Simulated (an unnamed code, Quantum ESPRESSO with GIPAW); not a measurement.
## Geometry and NMR shieldings of Al2O3

Shieldings are sensitive to bond lengths. How much do they change when the atoms of Al2O3 are relaxed?

The geometry is computed with Quantum ESPRESSO with GIPAW 8.0dev (patched build); DFT, PBEsol, plane-wave PAW (pslibrary 1.0.0 recipes), relaxation.

## 1. The structure

The structure is monoclinic, space group C2/c (No. 15). Conventional cell: a = 8.867 Å, b = 5.740 Å, c = 5.146 Å, α = 90.00°, β = 115.17°, γ = 90.00°. Nearest to Al lie 5 O at 1.78 to 2.02 Å. Nearest to O lie 3 Al at 1.78 to 1.89 Å. O has 4 Al at 1.88 to 2.02 Å nearest. Farther neighbours and most contacts between anions are not listed.

## 2. Relaxation

The free atoms are relaxed at fixed cell.

relax.in

```
&control
  calculation = 'relax'
  prefix = 'x'
  outdir = './tmp/'
  pseudo_dir = './'
  nstep = 50
  forc_conv_thr = 6.0d-04
  etot_conv_thr = 1.0d-05
/
&system
  ibrav = 0
  nat = 10
  ntyp = 2
  ecutwfc = 50
  ecutrho = 330
  nbnd = 24
/
&electrons
  conv_thr = 1.0d-08
  mixing_beta = 0.7
  electron_maxstep = 100
/
&ions
/
ATOMIC_SPECIES
  Al 26.982 Al.pbesol-n-kjpaw_psl.1.0.0-gipaw.UPF
  O 15.999 O.pbesol-n-kjpaw_psl.1.0.0-gipaw.UPF
CELL_PARAMETERS angstrom
  4.43347718 -2.86989632 0.00000000
  4.43347718 2.86989632 0.00000000
  -2.18855244 0.00000000 4.65785657
ATOMIC_POSITIONS crystal
  Al 0.74202400 0.92725100 0.41895700
  Al 0.25797600 0.07274900 0.58104300
  Al 0.92725100 0.74202400 0.91895700
  Al 0.07274900 0.25797600 0.08104300
  O 0.39268600 0.18062200 0.35495300
  O 0.95735800 0.04264200 0.25000000
  O 0.81937800 0.60731400 0.14504700
  O 0.60731400 0.81937800 0.64504700
  O 0.04264200 0.95735800 0.75000000
  O 0.18062200 0.39268600 0.85495300
K_POINTS automatic
  3 3 3 0 0 0
```

Started as:

```bash
$ mpirun -np 4 pw.x -nk 4 -in relax.in > relax.out
```

The program printed:

```text
using ibrav=0 with symmetry is DISCOURAGED, use correct ibrav instead

     bravais-lattice index     =            0
     lattice parameter (alat)  =       9.9802  a.u.
     unit-cell volume          =     799.8773 (a.u.)^3
     number of atoms/cell      =           10
     number of atomic types    =            2
     number of electrons       =        48.00
     number of Kohn-Sham states=           24
     kinetic-energy cutoff     =      50.0000  Ry
     charge density cutoff     =     330.0000  Ry
     scf convergence threshold =      1.0E-08
     mixing beta               =       0.7000
     number of iterations used =            8  plain     mixing
     energy convergence thresh.=      1.0E-05
     force convergence thresh. =      6.0E-04
     Exchange-correlation= SLA-PW-PSX-PSC
                           (   1   4  10   8   0   0   0)
     nstep                     =           50

     celldm(1)=   9.980192  celldm(2)=   0.000000  celldm(3)=   0.000000
     celldm(4)=   0.000000  celldm(5)=   0.000000  celldm(6)=   0.000000

     crystal axes: (cart. coord. in units of alat)
               a(1) = (   0.839469  -0.543408   0.000000 )
               a(2) = (   0.839469   0.543408   0.000000 )
               a(3) = (  -0.414397   0.000000   0.881954 )

     reciprocal axes: (cart. coord. in units 2 pi/alat)
               b(1) = (  0.595615 -0.920119  0.279857 )
               b(2) = (  0.595615  0.920119  0.279857 )
               b(3) = ( -0.000000  0.000000  1.133846 )

     PseudoPot. # 1 for Al read from file:
     ./Al.pbesol-n-kjpaw_psl.1.0.0-gipaw.UPF

     PseudoPot. # 2 for O  read from file:
     ./O.pbesol-n-kjpaw_psl.1.0.0-gipaw.UPF

     atomic species   valence    mass     pseudopotential
     Al                3.00    26.98200     Al( 1.00)
     O                 6.00    15.99900     O ( 1.00)

      4 Sym. Ops., with inversion, found ( 2 have fractional translation)

   Cartesian axes

     site n.     atom                  positions (alat units)
         1        Al     tau(   1) = (   1.2276893   0.1006539   0.3695009  )
         2        Al     tau(   2) = (   0.0368506  -0.1006539   0.5124534  )
         3        Al     tau(   3) = (   1.0204906  -0.1006539   0.8104781  )
         4        Al     tau(   4) = (   0.2440493   0.1006539   0.0714762  )
         5        O      tau(   5) = (   0.3341825  -0.1152373   0.3130523  )
         6        O      tau(   6) = (   0.7358693  -0.4970642   0.2204886  )
         7        O      tau(   7) = (   1.1375560  -0.1152373   0.1279248  )
         8        O      tau(   8) = (   0.9303574   0.1152373   0.5689020  )
         9        O      tau(   9) = (   0.5286706   0.4970642   0.6614657  )
        10        O      tau(  10) = (   0.1269838   0.1152373   0.7540295  )

     number of k points=    10
                       cart. coord. in units 2pi/alat
        k(    1) = (   0.0000000   0.0000000   0.0000000), wk =   0.0740741
        k(    2) = (   0.0000000   0.0000000   0.3779485), wk =   0.1481481
        k(    3) = (   0.1985383   0.3067062   0.0932857), wk =   0.2962963
        k(    4) = (   0.1985383   0.3067062   0.4712342), wk =   0.2962963
        k(    5) = (   0.1985383   0.3067062  -0.2846628), wk =   0.2962963
        k(    6) = (   0.3970766  -0.0000000   0.1865714), wk =   0.1481481
        k(    7) = (   0.3970766  -0.0000000   0.5645200), wk =   0.1481481
        k(    8) = (   0.3970766  -0.0000000  -0.1913771), wk =   0.1481481
        k(    9) = (  -0.0000000  -0.6134124  -0.0000000), wk =   0.1481481
        k(   10) = (  -0.0000000  -0.6134124   0.3779485), wk =   0.2962963

     Dense  grid:    81015 G-vectors     FFT dimensions: (  60,  60,  60)

     Smooth grid:    38205 G-vectors     FFT dimensions: (  45,  45,  48)

     Check: negative core charge=   -0.000002

     Initial potential from superposition of free atoms

     starting charge      47.9912, renormalised to      48.0000
     Starting wfcs are   40 randomized atomic wfcs

     Self-consistent Calculation

     iteration #  1     ecut=    50.00 Ry     beta= 0.70
     Davidson diagonalization with overlap
     ethr =  1.00E-02,  avg # of iterations =  1.0

     total energy              =    -400.50514353 Ry
     estimated scf accuracy    <       2.81730060 Ry

     iteration #  2     ecut=    50.00 Ry     beta= 0.70
     Davidson diagonalization with overlap
     ethr =  5.87E-03,  avg # of iterations =  4.0

     total energy              =    -402.24446072 Ry
     estimated scf accuracy    <       0.96453225 Ry

     iteration #  3     ecut=    50.00 Ry     beta= 0.70
     Davidson diagonalization with overlap
     ethr =  2.01E-03,  avg # of iterations =  2.0

     total energy              =    -402.13327389 Ry
     estimated scf accuracy    <       0.27456646 Ry

     iteration #  4     ecut=    50.00 Ry     beta= 0.70
     Davidson diagonalization with overlap
     ethr =  5.72E-04,  avg # of iterations =  5.6

     total energy              =    -402.29305754 Ry
     estimated scf accuracy    <       0.05338481 Ry

     iteration #  5     ecut=    50.00 Ry     beta= 0.70
     Davidson diagonalization with overlap
     ethr =  1.11E-04,  avg # of iterations =  4.2

     total energy              =    -402.31076127 Ry
[...]
End of self-consistent calculation
     [one-electron energies left out]

!    total energy              =    -402.31774406 Ry
     total all-electron energy =     -2840.202442 Ry
[...]
The total energy is the sum of the following terms:
     one-electron contribution =     -94.19487248 Ry
     hartree contribution      =      76.41009779 Ry
     xc contribution           =     -55.62780909 Ry
     ewald contribution        =    -139.08947157 Ry
     one-center paw contrib.   =    -189.81568871 Ry

     convergence has been achieved in  13 iterations

     Forces acting on atoms (cartesian axes, Ry/au):

[...]
Total force =     0.004354     Total SCF correction =     0.000035
     Energy error            =      3.5E-05 Ry
     Gradient error          =      1.5E-03 Ry/Bohr

     number of scf cycles    =   7
     number of bfgs steps    =   6

     energy             old  =    -402.3177087818 Ry
     energy             new  =    -402.3177440600 Ry

     CASE: energy            _new < energy            _old

     new trust radius        =       0.0088937788 bohr
     new conv_thr            =       0.0000000002 Ry

ATOMIC_POSITIONS (crystal)
[...]
XML data file
     NEW-OLD atomic charge density approx. for the potential

     Check: negative core charge=   -0.000002

     Self-consistent Calculation

[...]
Threshold (ethr) on eigenvalues was too large:
     Diagonalizing with lowered threshold

[...]
End of self-consistent calculation
     [one-electron energies left out]

!    total energy              =    -402.31777361 Ry
     total all-electron energy =     -2840.202472 Ry
[...]
The total energy is the sum of the following terms:
     one-electron contribution =     -94.22527495 Ry
     hartree contribution      =      76.42315309 Ry
     xc contribution           =     -55.62875522 Ry
     ewald contribution        =    -139.07091793 Ry
     one-center paw contrib.   =    -189.81597861 Ry

     convergence has been achieved in   7 iterations

     Forces acting on atoms (cartesian axes, Ry/au):

[...]
Total force =     0.002503     Total SCF correction =     0.000037
     Energy error            =      3.0E-05 Ry
     Gradient error          =      8.6E-04 Ry/Bohr

     number of scf cycles    =   8
     number of bfgs steps    =   7

     energy             old  =    -402.3177440600 Ry
     energy             new  =    -402.3177736108 Ry

     CASE: energy            _new < energy            _old

     new trust radius        =       0.0025125082 bohr
     new conv_thr            =       0.0000000001 Ry

ATOMIC_POSITIONS (crystal)
[...]
XML data file
     NEW-OLD atomic charge density approx. for the potential

     Check: negative core charge=   -0.000002

     Self-consistent Calculation

[...]
Threshold (ethr) on eigenvalues was too large:
     Diagonalizing with lowered threshold

[...]
total energy              =    -402.31778283 Ry
[...]
iteration #  3     ecut=    50.00 Ry     beta= 0.70
     Davidson diagonalization with overlap
     ethr =  1.90E-10,  avg # of iterations =  9.4

     total energy              =    -402.31778309 Ry
     estimated scf accuracy    <       0.00000018 Ry

     iteration #  4     ecut=    50.00 Ry     beta= 0.70
     Davidson diagonalization with overlap
     ethr =  1.90E-10,  avg # of iterations =  4.8

     total energy              =    -402.31778313 Ry
     estimated scf accuracy    <          4.3E-09 Ry

     iteration #  5     ecut=    50.00 Ry     beta= 0.70
     Davidson diagonalization with overlap
     ethr =  8.93E-12,  avg # of iterations =  8.3

     total energy              =    -402.31778314 Ry
     estimated scf accuracy    <          2.9E-09 Ry

     iteration #  6     ecut=    50.00 Ry     beta= 0.70
     Davidson diagonalization with overlap
     ethr =  5.97E-12,  avg # of iterations =  5.2

     total energy              =    -402.31778314 Ry
     estimated scf accuracy    <          1.6E-09 Ry

     iteration #  7     ecut=    50.00 Ry     beta= 0.70
     Davidson diagonalization with overlap
     ethr =  3.37E-12,  avg # of iterations =  3.8

     End of self-consistent calculation
     [one-electron energies left out]

!    total energy              =    -402.31778314 Ry
     total all-electron energy =     -2840.202481 Ry
     estimated scf accuracy    <          4.9E-11 Ry

     The total energy is the sum of the following terms:
     one-electron contribution =     -94.15622133 Ry
     hartree contribution      =      76.38784238 Ry
     xc contribution           =     -55.62674953 Ry
     ewald contribution        =    -139.10683300 Ry
     one-center paw contrib.   =    -189.81582166 Ry

     convergence has been achieved in   7 iterations

     Forces acting on atoms (cartesian axes, Ry/au):

[...]
atom    6 type  2   force =    -0.00000000    0.00032851    0.00000000
     atom    7 type  2   force =    -0.00023020    0.00012419   -0.00023373
     atom    8 type  2   force =    -0.00023020   -0.00012419   -0.00023373
     atom    9 type  2   force =     0.00000000   -0.00032851   -0.00000000
     atom   10 type  2   force =     0.00023020   -0.00012419    0.00023373

     Total force =     0.001420     Total SCF correction =     0.000019
     Energy error            =      9.5E-06 Ry
     Gradient error          =      4.2E-04 Ry/Bohr

     bfgs converged in   9 scf cycles and   8 bfgs steps
     (criteria: energy <  1.0E-05 Ry, force <  6.0E-04 Ry/Bohr)

     End of BFGS Geometry Optimization

     Final energy             =    -402.3177831386 Ry

     File ./tmp/x.bfgs deleted, as requested
Begin final coordinates

ATOMIC_POSITIONS (crystal)
[...]
O                0.9575812531        0.0424187469        0.2500000000
O                0.8242664217        0.6065760610        0.1490251556
O                0.6065760610        0.8242664217        0.6490251556
O                0.0424187469        0.9575812531        0.7500000000
O                0.1757335783        0.3934239390        0.8509748444
End final coordinates

     XML data file, charge density, pseudopotentials, collected wavefunctions

   JOB DONE.
```

Run time: 3.4 min. Hardware: 4 MPI ranks of Arm Neoverse V1, shared host; peak memory 0.7 GiB.

Relaxation path:

```csv
step,energy less that of the first step (eV),largest force (eV/Å)
1,0.0000,0.1018
2,-0.0012,0.0797
3,-0.0021,0.0719
4,-0.0030,0.0578
5,-0.0038,0.0538
6,-0.0043,0.0544
7,-0.0048,0.0452
8,-0.0052,0.0231
9,-0.0053,0.0147
```

The atoms that moved most (Å):

```csv
atom,dx,dy,dz,length
O5,-0.010,-0.016,-0.019,0.026
O10,-0.010,0.016,-0.019,0.026
O7,0.010,-0.016,0.019,0.026
O8,0.010,0.016,0.019,0.026
Al3,0.000,0.007,0.008,0.011
Al1,0.000,-0.007,0.008,0.011
Al4,0.000,-0.007,-0.008,0.011
Al2,0.000,0.007,-0.008,0.011
```

Final coordinates:

```xyz
10
Lattice="4.4335 -2.8699 0.0000 4.4335 2.8699 0.0000 -2.1886 0.0000 4.6579" Properties=species:S:1:pos:R:3 pbc="T T T"
Al    6.4835    0.5248    1.9596
Al    0.1949   -0.5248    2.6982
Al    5.3892   -0.5248    4.2885
Al    1.2892    0.5248    0.3693
O     1.7552   -0.6247    1.6348
O     3.8863   -2.6264    1.1645
O     6.0175   -0.6247    0.6941
O     4.9232    0.6247    3.0231
O     2.7921    2.6264    3.4934
O     0.6609    0.6247    3.9637
```

The relaxation ends 0.5 meV an atom lower, with a largest force of 0.015 eV/Å.

## 3. Shieldings on the relaxed structure

The current that a uniform magnetic field induces gives the shielding at each nucleus.

pw.x and gipaw.x (a patched development version of Quantum ESPRESSO), PBEsol, 55 Ry, mesh 4×4×4.

nmr.in

```
&inputgipaw
  job = 'nmr'
  prefix = 'x'
  tmp_dir = './tmp/'
  restart_mode = 'from_scratch'
  verbosity = 'low'
  q_gipaw = 0.01
  spline_ps = .true.
  conv_threshold = 1.0d-11
  use_nmr_macroscopic_shape = .false.
  pawproj(1) = .true.
  pawproj(2) = .true.
/
```

Started as:

```bash
$ mpirun -np 4 gipaw.x -in nmr.in > nmr.out
```

The program printed:

```text
[banner, memory and clock lines left out]
[a note of our patched build left out]

     Parallelizing q-star over 1 images

     IMPORTANT: XC functional enforced from input :
     Exchange-correlation= PBESOL
                           (   1   4  10   8   0   0   0)
     Any further DFT definition will be discarded
     Please, verify this is what you really want

     Check: negative core charge=   -0.000002
[...]
alpha_pv=     36.9796 eV

     spline_ps is .false., expect some extrapolation errors

     q-space interpolation up to    66.00 Rydberg

     GIPAW job: nmr
     NMR macroscopic correction: no
[...]
Computing the magnetic susceptibility     isolve=0    ethr=  0.1000E-10
     Starting from scratch
     k-point #    1 of    24      pool #  1    cpu time:       1.2
[...]
End of magnetic susceptibility calculation

     f-sum rule (1st term):
           -45.0837          0.0000          0.0049
             0.0000        -45.1022          0.0000
             0.0042          0.0000        -45.1068

[...]
Atom  1  Al  pos: (  1.227635  0.099370  0.371049)  Total sigma:         505.25
[...]
Al      1    anisotropy:    -87.44    eta:    0.6472
[...]
Atom  2  Al  pos: (  0.036904 -0.099370  0.510905)  Total sigma:         505.25
[...]
Atom  3  Al  pos: (  1.020437 -0.099370  0.812026)  Total sigma:         505.25
[...]
Atom  4  Al  pos: (  0.244103  0.099370  0.069928)  Total sigma:         505.25
[...]
Atom  5  O   pos: (  0.332347 -0.118295  0.309544)  Total sigma:         189.32
[...]
O       5    anisotropy:    -33.95    eta:    0.8522
[...]
Atom  6  O   pos: (  0.735869 -0.497307  0.220489)  Total sigma:         158.11
[...]
O       6    anisotropy:     46.57    eta:    0.0829
[...]
Atom  7  O   pos: (  1.139392 -0.118295  0.131433)  Total sigma:         189.32
[...]
Atom  8  O   pos: (  0.932193  0.118295  0.572411)  Total sigma:         189.32
[...]
Atom  9  O   pos: (  0.528671  0.497307  0.661466)  Total sigma:         158.11
[...]
Atom 10  O   pos: (  0.125148  0.118295  0.750521)  Total sigma:         189.32
[...]
```

Wall time 10 min (4 MPI ranks); peak memory 0.43 GiB.

Before and after:

```csv
site,atom no.,mean bond before (Å),after (Å),σ_iso before (ppm),after (ppm)
Al,1,1.869,1.866,505.3,505.3
O(1),5,1.816,1.813,187.8,189.3
O(2),6,1.949,1.945,157.2,158.1
```

## 4. Summary of results

| Quantity | Value |
| --- | --- |
| σ_iso of Al | 505.3 ppm |
| σ_iso of O(1) | 189.3 ppm |
| σ_iso of O(2) | 158.1 ppm |

What this shows: The largest change of shielding is +1.5 ppm, on O(1). The largest move of an atom is 0.026 Å in the cell's frame. In PBE checks against another PAW code, field gradients made this way came out (cores as stored) 4 to 9 % larger on O (three silicas and corundum) and 6 % smaller on Al (corundum alone). This build of gipaw.x prints that it is not audited and that its numbers are no references by themselves. The session's other runs are not shown; 0 of its 14 runs failed.

[Banner, clock, file and message-heading lines were taken out of the pw.x and gipaw.x logs.]

[Logs are printed without paths, hosts, clocks, repeated set-up lines and the standing remarks that a program may print on its own settings, such as how far it seeks lower states.]

[Hosts, paths, dates, database ids (printed as entryN), source tags and the programs' standing remarks are cut or masked in the printed files.]
